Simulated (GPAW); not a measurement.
**BN: convergence and level of theory in optics**

Settings are changed, step by step, from a base run on BN. The cell comes from an older database entry, whose edges can differ from later determinations, mostly by under a per cent.

Main program and level: GPAW 26.7.0; DFT, PBE, plane-wave PAW (GPAW data sets), scalar-relativistic, RPA, optical limit.

Report form: the programs' logs are mostly left out.

The database entry behind the starting cell has ideal inner coordinates that were not refined, so it need not match the best structure at ambient conditions.

## Step 1: The structure

It takes space group P6_3mc (No. 186, hexagonal). Conventional cell: a = 2.536 Å, b = 2.536 Å, c = 4.199 Å, α = 90.00°, β = 90.00°, γ = 120.00°. Nearest to N lie 4 B at 1.56 to 1.57 Å. B has 4 N at 1.56 to 1.57 Å nearest. Farther neighbours and most contacts between anions are not listed.

Coordinates:

```cif
data_structure
_symmetry_space_group_name_H-M 'P 1'
_symmetry_Int_Tables_number 1
_cell_length_a 2.5360
_cell_length_b 2.5360
_cell_length_c 4.1990
_cell_angle_alpha 90.000
_cell_angle_beta 90.000
_cell_angle_gamma 120.000
_cell_volume 23.39
loop_
_atom_site_label
_atom_site_type_symbol
_atom_site_fract_x
_atom_site_fract_y
_atom_site_fract_z
_atom_site_occupancy
N1 N 0.33333 0.66667 0.87500 1
N2 N 0.66667 0.33333 0.37500 1
B3 B 0.33333 0.66667 0.50000 1
B4 B 0.66667 0.33333 0.00000 1
```

## Step 2: Bands for the response

At the fixed density, many empty bands are solved on the mesh of the response, since the spectrum sums over them.

This step: DFT, PBE, plane-wave PAW (GPAW data sets), scalar-relativistic, bands at fixed density (GPAW 26.7.0).

Input file nscf.py:

```python
from ase.dft.bandgap import bandgap
from gpaw import GPAW, FermiDirac

calc = GPAW('gs.gpw').fixed_density(kpts={'size': (15, 15, 8), 'gamma': True}, nbands=30, convergence={'bands': 24},
                                    occupations=FermiDirac(0.001), txt='nscf.txt')
print('gap (eV)', bandgap(calc, output=None)[0])
print('direct gap (eV)', bandgap(calc, direct=True, output=None)[0])
print('top band over the Fermi level (eV)', min(calc.get_eigenvalues(kpt=k)[23] for k in range(len(calc.get_ibz_k_points()))) - calc.get_fermi_level())
calc.write('full.gpw', mode='all')
```

Run with:

```
OMP_NUM_THREADS=1 python nscf.py
```

Wall time 59 s (1 thread of Arm Neoverse V1, shared host); peak memory 0.23 GiB.

Numbers from this step:

```
gap on the k-mesh      : 5.188 eV
direct gap on the mesh : 8.331 eV
```

## Step 3: Dielectric function, RPA

Local fields let the induced charge screen the field inside the cell, which as a rule lowers ε, most along directions where the density is uneven.

This step: DFT, PBE, plane-wave PAW (GPAW data sets), scalar-relativistic, RPA, optical limit (GPAW 26.7.0).

Input file df.py:

```python
from gpaw.response.df import DielectricFunction

df = DielectricFunction('full.gpw', frequencies={'type': 'nonlinear', 'domega0': 0.03, 'omega2': 8},
                        ecut=70,
                        eta=0.12,
                        nbands=24,
                        txt='df.txt')
for direction in ['x', 'z']:
    df.get_dielectric_function(xc='RPA', direction=direction, filename=f'df_{direction}.csv')
```

Run with:

```
OMP_NUM_THREADS=1 python df.py
```

Run time: 9.1 s. Hardware: 1 thread; peak memory 0.23 GiB.

Numbers from this step:

```
electronic dielectric constant ε∞, mean over x, y and z (by symmetry where fewer were run) : 4.500
main peak of Im epsilon, first axis                                                        : 11.27 eV
```

The Im ε has structure finer than the step of the table below, so its rows give means over 0.5 eV, whole bins alone (the curve runs from 0 to 14.0 eV). Peaks (eV: height): E ∥ x 11.25: 14.2; E ∥ z 10.31: 12.7, 10.95: 12.8, 12.02: 9.94, 13.77: 8.92.

Values under the direct gap are tails of Lorentzian lines. Table of Im ε by photon energy; means over each step:

```csv
photon energy (eV),E ∥ x,E ∥ z
0.5,0.00255,0.00292
1.0,0.00515,0.00591
1.5,0.00786,0.00904
2.0,0.0108,0.0124
2.5,0.0139,0.0161
3.0,0.0174,0.0203
3.5,0.0214,0.0250
4.0,0.0260,0.0307
4.5,0.0314,0.0375
5.0,0.0380,0.0460
5.5,0.0463,0.0569
6.0,0.0569,0.0716
6.5,0.0711,0.0923
7.0,0.0911,0.124
7.5,0.122,0.178
8.0,0.179,0.303
8.5,0.389,1.05
9.0,0.930,2.94
9.5,2.06,5.73
10.0,4.20,8.65
10.5,10.0,11.8
11.0,12.0,12.1
11.5,12.7,9.12
12.0,10.6,8.75
12.5,9.45,6.57
13.0,7.54,8.12
13.5,7.20,7.91
```

## Step 4: ALDA kernel with scissors of 2 eV

ALDA on top of RPA lets exchange and correlation respond too.

This step: DFT, PBE, plane-wave PAW (GPAW data sets), scalar-relativistic, linear-response TDDFT with the ALDA kernel, optical limit (GPAW 26.7.0).

df.py, as its differences from that of step 3:

```diff
@@ -6,4 +6,5 @@
                         nbands=24,
+                        eshift=2,
                         txt='df.txt')
 for direction in ['x', 'z']:
-    df.get_dielectric_function(xc='RPA', direction=direction, filename=f'df_{direction}.csv')
+    df.get_dielectric_function(xc='ALDA', direction=direction, filename=f'df_{direction}.csv')
```

Run with:

```
OMP_NUM_THREADS=1 python df.py
```

Elapsed: 11 s, on 1 thread; peak memory 0.3 GiB.

Read-outs, printed or worked out from the files:

```
electronic dielectric constant ε∞, mean over x, y and z (by symmetry where fewer were run) : 4.096
main peak of Im epsilon, first axis                                                        : 13.26 eV
```

The Im ε, E ∥ x has structure finer than the step of the table below, so its rows give means over 0.5 eV, whole bins alone (the curve runs from 0 to 14.0 eV). Peaks (eV: height): base run 11.25: 14.2; ALDA kernel with scissors of 2 eV 13.25: 14.7.

The runs together, line E ∥ x. Im ε, E ∥ x against photon energy; means over each step:

```csv
photon energy (eV),base run,ALDA kernel with scissors of 2 eV
0.5,0.00255,0.00166
1.0,0.00515,0.00335
1.5,0.00786,0.00509
2.0,0.0108,0.00691
2.5,0.0139,0.00885
3.0,0.0174,0.0109
3.5,0.0214,0.0132
4.0,0.0260,0.0158
4.5,0.0314,0.0186
5.0,0.0380,0.0219
5.5,0.0463,0.0257
6.0,0.0569,0.0302
6.5,0.0711,0.0356
7.0,0.0911,0.0423
7.5,0.122,0.0508
8.0,0.179,0.0617
8.5,0.389,0.0765
9.0,0.930,0.0976
9.5,2.06,0.130
10.0,4.20,0.191
10.5,10.0,0.418
11.0,12.0,1.01
11.5,12.7,2.26
12.0,10.6,4.70
12.5,9.45,10.8
13.0,7.54,12.7
13.5,7.20,13.0
```

ε∞ goes from 4.50 to 4.10, at about the same cost with the bands' step included (this step alone took 11 s, against 9.1 s). Kernel and scissors change together here, so their effects are mixed.

## Step 5: Outcome

```yaml
electronic_dielectric_constant_eps_infinity_mean_over_x_y_and_z_by_symmetry_where_fewer_were_run_rpa: 4.50
main_peak_of_im_epsilon_first_axis: 11.3 eV
```

ε∞ moves in “ALDA kernel with scissors of 2 eV” (-9 %). On the mesh the gap is 5.19 eV and the least direct gap 8.33 eV, so on this mesh the band edges lie at different points. In the base spectrum excitons and phonon-assisted transitions are missing; PBE gaps are as a rule too small, which pulls the onset down and ε∞ up. The sum runs over mesh points, so small or evenly spaced maxima can still be ripples of the mesh.

[Machine, clock and banner lines and Python warnings are left out of the logs.]

[Logs are printed without paths, hosts, clocks, repeated set-up lines and the standing remarks that a program may print on its own settings, such as how far it seeks lower states.]

[Hosts, paths, dates, database ids (printed as entryN), source tags and the programs' standing remarks are cut or masked in the printed files.]
